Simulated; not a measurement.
# Bilayer ScCl: surface electronic structure, part 3 of 3

How far below the vacuum do the levels of bilayer ScCl lie, and where along the normal do they sit?

DFT, PBEsol, plane-wave PAW, default files, scalar-relativistic.

So far, work function, upper face (eV): step 2 (relaxing the atoms) 4.44.

## Step 3: Bands by layer (continued)

The intensity has structure finer than the step of the table below, so its rows give means over 1 eV, whole bins alone (the curve runs from -30.0 to 1.43 eV). Peaks (eV: height): Cl K-beta -5.0: 100.0; Cl K-beta, E along x -4.7: 91.8; Cl K-beta, E along y -4.7: 91.8; Cl K-beta, E along z -5.2: 126; Cl L2,3 -16.6: 99.7.

Shapes are the site's partial DOS without matrix elements, which overweights lines from ligand s bands. The intensity by emission energy less the core level's binding energy, zero at the Fermi level; means over each step; values in % of the unpolarised maximum:

```tsv
emission energy less the core level's binding energy (eV)	Cl K-beta	Cl K-beta, E along x	Cl K-beta, E along y	Cl K-beta, E along z	Cl L2,3	Sc L-alpha
-29	0.325	0.310	0.310	0.356	0.458	0.290
-28	0.430	0.416	0.416	0.457	0.629	0.433
-27	0.287	0.282	0.282	0.296	0.454	0.221
-26	0.183	0.181	0.181	0.187	0.403	0.101
-25	0.153	0.152	0.152	0.155	0.459	0.0704
-24	0.149	0.148	0.148	0.150	0.573	0.0641
-23	0.155	0.154	0.154	0.157	0.758	0.0683
-22	0.168	0.168	0.168	0.170	1.06	0.0811
-21	0.187	0.187	0.187	0.189	1.62	0.107
-20	0.213	0.212	0.212	0.216	2.77	0.160
-19	0.251	0.248	0.248	0.256	5.90	0.297
-18	0.318	0.311	0.311	0.331	20.5	0.871
-17	0.438	0.415	0.415	0.482	78.0	3.12
-16	0.478	0.454	0.454	0.524	61.4	2.72
-15	0.494	0.488	0.488	0.507	13.6	0.721
-14	0.587	0.587	0.587	0.586	4.65	0.304
-13	0.741	0.745	0.745	0.734	2.36	0.211
-12	0.980	0.988	0.988	0.964	1.43	0.194
-11	1.37	1.38	1.38	1.33	0.965	0.214
-10	2.05	2.09	2.09	1.98	0.700	0.274
-9	3.49	3.59	3.59	3.29	0.539	0.415
-8	7.61	8.06	8.06	6.71	0.450	0.849
-7	26.4	29.1	29.1	21.0	0.531	4.09
-6	69.1	67.8	67.8	71.6	1.61	13.6
-5	95.4	86.6	86.6	113	2.68	22.0
-4	53.5	60.1	60.1	40.5	0.727	12.1
-3	13.8	15.4	15.4	10.6	0.265	2.49
-2	6.90	6.47	6.47	7.75	0.702	6.14
-1	6.06	5.48	5.48	7.10	0.688	41.6
0	3.69	3.32	3.32	4.07	0.454	76.7
```

Shapes are the site's partial DOS without matrix elements, which overweights lines from ligand s bands. Emission peaks, by row:

```tsv
line	energy (eV)	height (%)
Cl K-beta	-5	100
Cl K-beta, E along x	-4.7	91.9
Cl K-beta, E along y	-4.7	91.9
Cl K-beta, E along z	-5.15	126.1
Cl K-beta, E along z	-1.55	8.503
Cl L2,3	-16.6	100
Sc L-alpha	-4.85	23.78
Sc L-alpha	-0.2	100
```

Recipe: projected DOS times atomic cross section and asymmetry factor (unpolarised light, 45° from the beam), occupied states only, Fermi edge at 300 K, a Lorentzian width of 0.2 eV growing by 0.05 eV per eV of binding energy, and a resolution of 0.35 eV. Each atom is damped by exp[−depth/(λ cos θ)], θ = 45° from the normal, λ from the universal curve. Curves are cut 10 eV under the photon energy, above any shell that the free atom's threshold puts out of reach, or at the lower edge of the window: 11.2 eV at 21.2 eV, 27.1 eV at 40.8 eV, 30 eV at 1486.7 eV and 30 eV at 5414.7 eV. A star in tables and legends marks shells that hold the states left over by the projection (1.1 % of the filled ones), a stand-in for orbitals that the files don't project on. Matrix elements of the solid and inelastic losses aren't modelled, nor non-dipole terms, which matter above 3 keV.

How the area divides among the shells (%):

```tsv
shell	21.2 eV	40.8 eV	1486.7 eV	5414.7 eV
Cl 3s	0.0	8.1	17.4	33.0
Cl 3p	70.6	20.8	17.6	11.5
Sc 4s	0.2	0.7	1.0	2.4
Sc 3p	0.0	0.0	62.9	52.8
Sc 3d	29.1	70.3	0.9	0.2
```

Regions along c: top from 19.1 to 25.9 Å, middle from 12.0 to 17.7 Å.

States with weight above 0.08 nearest the zero at K of the zone, within the window kept, -6.6 to 2.1 eV (levels that the program groups as degenerate share a row):

```tsv
E (eV)	weight, total	weight, top	weight, middle
-5.84	2.00	0.01	1.92
-5.79	1.00	0.00	0.96
-5.60	1.00	0.50	0.00
-5.60	1.00	0.50	0.00
-4.95	2.00	0.94	0.10
-4.86	2.00	0.06	1.75
-0.34	2.00	0.50	0.24
-0.07	1.00	0.09	0.20
-0.07	1.00	0.09	0.20
-0.06	2.00	0.82	0.09
```

States with weight above 0.08 nearest the zero at Γ of the zone, within the window kept, -6.6 to 2.1 eV (levels that the program groups as degenerate share a row):

```tsv
E (eV)	weight, total	weight, top	weight, middle
-1.95	1.00	0.24	0.13
-1.70	1.00	0.27	0.15
0.13	1.00	0.26	0.19
0.31	1.00	0.25	0.21
1.42	2.00	0.48	0.37
1.44	2.00	0.52	0.34
1.64	1.00	0.23	0.27
1.66	1.00	0.26	0.21
1.99	2.00	0.52	0.34
2.02	2.00	0.49	0.35
```

States with weight above 0.08 nearest the zero at M of the zone, within the window kept, -6.6 to 2.1 eV (levels that the program groups as degenerate share a row):

```tsv
E (eV)	weight, total	weight, top	weight, middle
-0.54	1.00	0.23	0.16
-0.47	1.00	0.26	0.11
-0.25	1.00	0.15	0.18
-0.18	1.00	0.39	0.05
-0.17	1.00	0.35	0.10
-0.11	1.00	0.12	0.26
0.97	1.00	0.26	0.23
1.03	1.00	0.24	0.25
2.05	1.00	0.24	0.21
2.08	1.00	0.26	0.20
```

The largest force component on a free atom is 0.058 eV/Å, a little over the usual target of 0.03 eV/Å. At the Fermi level the DOS is 17.01 states/eV a cell, and on the broadened curves Sc 3d holds 85 % of the total there.

## Step 4: Core holes

System of this step: ScCl. The cell holds 32 atoms: 16 Cl and 16 Sc. Cell: a = 6.946 Å, b = 6.946 Å, c = 29.705 Å, α = 90.0°, β = 90.0°, γ = 120.0°. It derives from ScCl. How the cell was made: sheets cut from a layered crystal; 2 sheets. Regions: L1, 4 atoms (4 Cl); L2, 4 atoms (4 Sc); L3, 4 atoms (4 Sc); mid, 8 atoms (8 Cl); rest, 12 atoms (8 Sc and 4 Cl). Vacuum lies along c.

Core levels are what XPS measures. Each chosen atom gets a core hole in a self-consistent pass of its own, in a cell repeated 2×2×1 to part the hole from its images.

Input file input.yaml:

```yaml
crystal:
  lattice:
    - [6.9459999996, 0.0, 0.0]
    - [-3.4729999998, 6.0154124543, 0.0]
    - [0.0, 0.0, 29.7047453333]
  atoms:
    - { symbol: Cl, position: [0.0, 0.0, 0.7381021102] }
    - { symbol: Cl, position: [0.0, 0.5, 0.7381021102] }
    - { symbol: Cl, position: [0.5, 0.0, 0.7381021102] }
    - { symbol: Cl, position: [0.5, 0.5, 0.7381021102] }
    - { symbol: Sc, position: [0.3333333333, 0.1666666667, 0.6851467175] }
    - { symbol: Sc, position: [0.3333333333, 0.6666666667, 0.6851467175] }
    - { symbol: Sc, position: [0.8333333333, 0.1666666667, 0.6851467175] }
    - { symbol: Sc, position: [0.8333333333, 0.6666666667, 0.6851467175] }
    - { symbol: Sc, position: [0.1666666667, 0.3333333333, 0.600865598] }
    - { symbol: Sc, position: [0.1666666667, 0.8333333333, 0.600865598] }
    - { symbol: Sc, position: [0.6666666667, 0.3333333333, 0.600865598] }
    - { symbol: Sc, position: [0.6666666667, 0.8333333333, 0.600865598] }
    - { symbol: Cl, position: [0.0, 0.0, 0.5483546208] }
    - { symbol: Cl, position: [0.0, 0.5, 0.5483546208] }
    - { symbol: Cl, position: [0.5, 0.0, 0.5483546208] }
    - { symbol: Cl, position: [0.5, 0.5, 0.5483546208] }
    - { symbol: Cl, position: [0.1666666667, 0.3333333333, 0.4516453792] }
    - { symbol: Cl, position: [0.1666666667, 0.8333333333, 0.4516453792] }
    - { symbol: Cl, position: [0.6666666667, 0.3333333333, 0.4516453792] }
    - { symbol: Cl, position: [0.6666666667, 0.8333333333, 0.4516453792] }
    - { symbol: Sc, position: [0.0, 0.0, 0.399134402] }
    - { symbol: Sc, position: [0.0, 0.5, 0.399134402] }
    - { symbol: Sc, position: [0.5, 0.0, 0.399134402] }
    - { symbol: Sc, position: [0.5, 0.5, 0.399134402] }
    - { symbol: Sc, position: [0.3333333333, 0.1666666667, 0.3148532825] }
    - { symbol: Sc, position: [0.3333333333, 0.6666666667, 0.3148532825] }
    - { symbol: Sc, position: [0.8333333333, 0.1666666667, 0.3148532825] }
    - { symbol: Sc, position: [0.8333333333, 0.6666666667, 0.3148532825] }
    - { symbol: Cl, position: [0.1666666667, 0.3333333333, 0.2618978898] }
    - { symbol: Cl, position: [0.1666666667, 0.8333333333, 0.2618978898] }
    - { symbol: Cl, position: [0.6666666667, 0.3333333333, 0.2618978898] }
    - { symbol: Cl, position: [0.6666666667, 0.8333333333, 0.2618978898] }
kpoints:
  mp_grid: { grid: [6, 6, 1] }
scf:
  occupations: { method: fermi_dirac, width: 0.02 }
  n_extra_bands: 8
hamiltonian:
  xc: pbesol
  pseudopotentials: { kind: paw }
output:
  forces: true
  write_potential: true
  volumetric_format: []
  core_levels:
    shells: { Sc: "2p", Cl: "2p" }
    counted_from: fermi_level
    add_spin: always
```

Launch:

```bash
> dft run input.yaml --threads 4 --pin off --max-ram 12288MiB --backend cpu --events-out ev --progress --plain --runs-dir out
```

Numbers of over 12 decimals in the logs are rounded to 6 here.

What it wrote:

```text
scf.n_extra_bands = 8 over 144 filled bands (N_el = 288.0): the run solves 152 bands
Engine: dft, aarch64-unknown-linux-gnu
Pseudopotentials: kind: paw
Pseudopotential: Cl, paw, valence charge 7, recommended cutoff 420 eV (normal), Cl.paw
Pseudopotential: Sc, paw, valence charge 11, recommended cutoff 420 eV (normal), Sc.paw
Functional definition: PBEsol
  exchange = pbesol_x
  correlation = pbesol_c
Crystal: 32 atoms, lattice volume = 1241.155 Å³
Basis set: ecut = 420 eV, 24309 PW (Γ), exchange–correlation on 96×96×400 points (8 copies of the dense FFT grid, shifted against one another)
Bands: 152, of which v1, the nominal top of the filled ones, is band 144 counted from 1 (143 counted from 0)
Symmetry: 48 space group operations
Space group: P-3m1 (ITA 164), of the structure as read, at distance tolerance 1.1e-4 Å
k-points: 7 of 36
Non-local potential: Cl, projectors of the file, l = 0: 2, l = 1: 2, l = 2: 2
Non-local potential: Sc, projectors of the file, l = 0: 3, l = 1: 2, l = 2: 3, l = 3: 1
PAW form: soft (Blöchl's): semilocal exchange-correlation on the pseudo side does not see the compensation charge
PAW frozen core: Cl, regenerated for the run's functional, and the local potential with it (the file was generated under x = pbe(κ = 0.804, μ = 0.219515), c = pbe(β = 0.066725))
PAW frozen core: Sc, regenerated for the run's functional, and the local potential with it (the file was generated under x = pbe(κ = 0.804, μ = 0.219515), c = pbe(β = 0.066725))
PAW one-centre angular grid: Cl, 110 points (default); XC on 64 Gauss nodes
PAW one-centre angular grid: Sc, 590 points (default); XC on 64 Gauss nodes
Initial density: superposition of atomic densities (neutral atoms: chi_scale 0, normalization atom), corrected by the library's trained network
Initial wavefunctions: pseudopotential atomic-orbital guess
Functional: x = pbesol(κ = 0.804, μ = 0.123457), c = pbesol(β = 0.046)
SCF iter   1: F=—  HF=-50800.610297 eV  |F-HF|=—  |Δ(HF+E_count)|=         —  Δρ=4.01e-3  dr2=6.83e-1  ethr=1.77e-3  ⟨swp⟩=6.7  Hψ=4417  notcnv=0
preconditioner: auto → LDOS  [metal: Δε(μ)=0.005 eV  Ē_g=6.835 eV  σ=0.020 eV  W_gap=0.07  n_scr=218 (ndim 8)  ℏωp=13.3 eV  f_vac=0.427  D(μ)=74.55/eV (n_scr^D=774)  β→1.0]
SCF iter   2: F=—  HF=-50800.570277 eV  |F-HF|=—  |Δ(HF+E_count)|=   4.00e-2  Δρ=2.07e-3  dr2=5.22e-2  ethr=2.37e-4  ⟨swp⟩=2.0  Hψ=1896  notcnv=0
SCF iter   3: F=—  HF=-50800.566735 eV  |F-HF|=—  |Δ(HF+E_count)|=   3.54e-3  Δρ=1.04e-3  dr2=9.27e-2  ethr=1.81e-5  ⟨swp⟩=2.0  Hψ=1966  notcnv=0
SCF iter   4: F=—  HF=-50800.564680 eV  |F-HF|=—  |Δ(HF+E_count)|=   2.05e-3  Δρ=5.72e-4  dr2=2.38e-2  ethr=1.81e-5  ⟨swp⟩=1.0  Hψ=1064  notcnv=0
[...]
E_paw        = -25177.788330  (= ΣΔE_a)
  E_vpaw       = -1805.457241  (= ΣTr[D̂ρ^β])
  E_aug_tail   = 0.001668  (compensation charges beyond the density's cutoff)
  E_ewald      = 71953.572994
  E_core_change = 3.319314  (= ΣΔE_core)
  E_smearing   = -0.101819  (= −TS)
  E_closure    = 0.000000  (closes the sum)
  Σ components = -50800.563447   (vs F -50800.563447, Δ=0.00e0)
--- Forces (eV/Å), atoms counted from 1 ---
  atom   1  Cl    -0.00000000    -0.00000000     0.05441348
  atom   2  Cl    -0.00000000    -0.00000000     0.05441348
  atom   3  Cl    -0.00000000    -0.00000000     0.05441348
  atom   4  Cl     0.00000000    -0.00000000     0.05441348
  atom   5  Sc    -0.00000000    -0.00000000     0.05837677
  atom   6  Sc     0.00000000    -0.00000000     0.05837677
  atom   7  Sc     0.00000000    -0.00000000     0.05837677
  atom   8  Sc     0.00000000    -0.00000000     0.05837677
[...]
atom  29  Cl    -0.00000000     0.00000000    -0.05441348
  atom  30  Cl     0.00000000     0.00000000    -0.05441348
  atom  31  Cl    -0.00000000     0.00000000    -0.05441348
  atom  32  Cl    -0.00000000     0.00000000    -0.05441348
  max |Σ_I F_I| component: 2.78e-17 eV/Å
--- Band table (eV; the first three rows and the last of 7) ---
  k-point 0: bands = [... 140 lower, 2.5213, 2.5213, 2.5349, 2.5349, 2.5349, 2.5946, 2.5946, 2.5946, ... 4 higher]
  k-point 1: bands = [... 140 lower, 2.5663, 2.5839, 2.5993, 2.5993, 2.6362, 2.6362, 2.6941, 2.7366, ... 4 higher]
  k-point 2: bands = [... 140 lower, 2.6415, 2.6666, 2.6790, 2.6790, 2.7041, 2.7041, 2.8255, 2.8285, ... 4 higher]
  k-point 6: bands = [... 140 lower, 2.6705, 2.6705, 2.6705, 2.7180, 2.7180, 2.7180, 3.1043, 3.1043, ... 4 higher]
--- Core levels from the Fermi level (as output.core_levels.counted_from types it; a hole's nearest image at 6.9 Å) ---
  the holes have spin, as output.core_levels.add_spin types it
  atom         alike  shell      binding/eV   shift/eV difference/eV images/eV   SCF
  Cl 0             8     2p               –          –             –         –     –
  Sc 4             8     2p               –          –             –         –     –
  Sc 8             8     2p               –          –             –         –     –
  Cl 12            8     2p               –          –             –         –     –
  the dataset of Cl with a 2p hole: scattering error 0.000 eV (0.001 eV in the local channel); free atom: scalar-relativistic, large and small components
  the two lines of Cl's 2p: 2p1/2 +1.086 eV and 2p3/2 -0.543 eV off its levels, 1 : 2 in strength
  the dataset of Sc with a 2p hole: scattering error 0.004 eV; free atom: scalar-relativistic, large and small components
  the two lines of Sc's 2p: 2p1/2 +3.005 eV and 2p3/2 -1.503 eV off its levels, 1 : 2 in strength
  Sc 4 2p: not solved: the run was stopped or passed its maximum of memory
  Sc 8 2p: not solved: the run was stopped or passed its maximum of memory
  Cl 12 2p: not solved: the run was stopped or passed its maximum of memory
Error: SIGTERM received: cancelled by the caller after 4 completed SCF iterations, in an analysis behind the self-consistent cycle: that cycle's result was reported, and what else the deck asks for behind it is given out only as far as it was finished by then, or is formed of that: a new run makes the rest, from the state that this one saved, where it saved one
[key lines of the parts left out:]
SCF converged after 11 iterations
Free energy (F): -50800.563447 eV
Fermi energy:    2.700542 eV
```

The job ended after 46 min (4 threads of Arm Neoverse V1, shared host; peak memory 7.1 GiB).

The run was cut off at the time limit after its SCF loop had closed; no result of it is taken.

The program's message: “Error: SIGTERM received: cancelled by the caller after 4 completed SCF iterations, in an analysis behind the self-consistent cycle: that cycle's result was reported, and what else the deck asks for be …”

## Step 5: Other settings

This step: DFT, PBEsol, plane-wave PAW, default files, scalar-relativistic; changed: scf.occupations.method = "tetrahedron_uncorrected".

System of this step: ScCl. The cell holds 8 atoms: 4 Cl and 4 Sc. Its edges and angles: a = 3.473 Å, b = 3.473 Å, c = 29.705 Å, α = 90.0°, β = 90.0°, γ = 120.0°. It derives from ScCl. How the cell was made: sheets cut from a layered crystal; 2 sheets. Regions: L1, 1 atom (1 Cl); L2, 1 atom (1 Sc); L3, 1 atom (1 Sc); mid, 2 atoms (2 Cl); rest, 3 atoms (2 Sc and 1 Cl). Vacuum lies along c.

Some settings are changed to see whether the read-outs move.

Input file input.yaml:

```yaml
crystal:
  lattice:
    - [3.4729999998, 0.0, 0.0]
    - [-1.7364999999, 3.0077062272, 0.0]
    - [0.0, 0.0, 29.7047453333]
  atoms:
    - { symbol: Cl, position: [0.0, 0.0, 0.7381021102] }
    - { symbol: Sc, position: [0.6666666667, 0.3333333333, 0.6851467175] }
    - { symbol: Sc, position: [0.3333333333, 0.6666666667, 0.600865598] }
    - { symbol: Cl, position: [0.0, 0.0, 0.5483546208] }
    - { symbol: Cl, position: [0.3333333333, 0.6666666667, 0.4516453792] }
    - { symbol: Sc, position: [0.0, 0.0, 0.399134402] }
    - { symbol: Sc, position: [0.6666666667, 0.3333333333, 0.3148532825] }
    - { symbol: Cl, position: [0.3333333333, 0.6666666667, 0.2618978898] }
kpoints:
  mp_grid: { grid: [12, 12, 1] }
scf:
  occupations: { method: tetrahedron_uncorrected }
  n_extra_bands: 11
hamiltonian:
  xc: pbesol
  pseudopotentials: { kind: paw }
output:
  forces: true
  write_potential: true
  volumetric_format: []
  dos:
    projected: true
    de: 0.05
    e_range: [-30, 12]
    method: { smearing: { sigma: 0.12, scheme: gaussian } }
```

What it wrote:

```text
[...]
Crystal: 8 atoms, lattice volume = 310.289 Å³
Basis set: ecut = 420 eV, 6045 PW (Γ), exchange–correlation on 48×48×400 points (8 copies of the dense FFT grid, shifted against one another)
Bands: 47, of which v1, the nominal top of the filled ones, is band 36 counted from 1 (35 counted from 0)
Symmetry: 12 space group operations
[...]
k-points: 19 of 144
[...]
SCF iter   1: F=—  HF=-12700.126076 eV  |F-HF|=—  |Δ(HF+E_count)|=         —  Δρ=4.06e-3  dr2=1.77e-1  ethr=1.77e-3  ⟨swp⟩=7.3  Hψ=3730  notcnv=0  defer=7
[...]
SCF iter  10: F=-12700.114789 eV  HF=-12700.114789 eV  |F-HF|=2.77e-8  |Δ(HF+E_count)|=   3.14e-8  Δρ=3.94e-6  dr2=8.12e-8  ethr=1.39e-10  ⟨swp⟩=12.8  Hψ=6967  notcnv=0
SCF 1 converged in 10 iterations: F = -12700.114789 eV  dr2 = 8.12e-8
[...]
SCF converged after 10 iterations
Free energy (F): -12700.114789 eV
[...]
Internal energy: -12700.114640 eV  (E = F + TS)
E sigma→0 (E₀):  -12700.114789 eV
Entropy (-TS):   -0.000149 eV (-0.019 meV/atom)
Fermi energy:    2.696550 eV
[...]
--- Forces (eV/Å), atoms counted from 1 ---
  atom   1  Cl    -0.00000000     0.00000000     0.04672774
  atom   2  Sc    -0.00000000    -0.00000000     0.06473268
  atom   3  Sc     0.00000000    -0.00000000     0.00186310
  atom   4  Cl     0.00000000    -0.00000000     0.00989180
  atom   5  Cl    -0.00000000     0.00000000    -0.00989180
  atom   6  Sc    -0.00000000     0.00000000    -0.00186310
  atom   7  Sc     0.00000000     0.00000000    -0.06473268
  atom   8  Cl    -0.00000000    -0.00000000    -0.04672774
  max |Σ_I F_I| component: 1.86e-17 eV/Å
--- Band table (eV; the first three rows and the last of 19) ---
  k-point 0: bands = [... 32 lower, 0.7469, 1.0024, 2.8279, 3.0075, 4.1193, 4.1193, 4.1373, 4.1373, ... 7 higher]
  k-point 1: bands = [... 32 lower, 0.8623, 1.0648, 2.8410, 2.9558, 3.9525, 3.9708, 4.1316, 4.1470, ... 7 higher]
  k-point 2: bands = [... 32 lower, 1.0825, 1.1818, 2.8268, 2.8298, 3.6059, 3.6280, 4.2102, 4.2198, ... 7 higher]
  k-point 18: bands = [... 32 lower, 2.3578, 2.3578, 2.6290, 2.6312, 2.6390, 2.6390, 4.8422, 4.9395, ... 7 higher]
```

The job ended after 5.9 s (4 threads; peak memory 0.83 GiB).

This step gave:

```
free energy                                    : -12700.1148 eV
Fermi energy                                   : 2.697 eV
share of occupied states in no projected shell : 0.0106 of the occupied states in the window
DOS at the Fermi level                         : 17.23 states/eV/cell
work function, upper face                      : 4.431 eV
work function, lower face                      : 4.431 eV
```

The two runs compared:

```tsv
quantity	this run	base run	difference
work function, upper face (eV)	4.4315	4.4281	0.00340
work function, lower face (eV)	4.4315	4.4281	0.00340
DOS at the Fermi level (states/eV/cell)	17.225	17.012	0.213
```

The work function move by 0.00 eV at most against the base run, so this change doesn't matter for them.

## Step 6: Summary of results

```json
{"work function": "4.43 eV", "Sc 3d centre of the filled part above −10 eV, from the plotted curve, layer 3": "-1.86 eV"}
```

The Fermi level of bilayer ScCl lies 4.43 eV below the vacuum. At 21.2 eV the valence spectrum has its highest listed peaks within 10.8 eV at 0.1 eV (Sc 3d) and 5.0 eV (Cl 3p). At 1486.7 eV the valence spectrum has its highest listed peak within 13 eV at 5.0 eV (Cl 3p), and the deeper Sc 3p line at 28.1 eV is higher still (without the spin–orbit splitting that a measurement shows). The shell named is the one with most of the intensity, cross sections included, not always the one with most states there. In the main run, from 1486.7 eV towards hard X-rays the Cl 3s share grows by 16 points, as its cross section falls more slowly with photon energy than those of the shells it gains on. The in-plane lattice is the parent's, not this functional's own. Small or evenly spaced maxima in the DOS and spectra can be ripples of the k-mesh.

[Logs are printed without paths, hosts, clocks, repeated set-up lines and the standing remarks that a program may print on its own settings, such as how far it seeks lower states.]

[Hosts, paths, dates, database ids (printed as entryN), source tags and the programs' standing remarks are cut or masked in the printed files.]

[Maps of the electrostatic potential energy from the program leave out the sawtooth potential of an applied field or a dipole correction, so their vacuum need not be flat; work functions include it.]
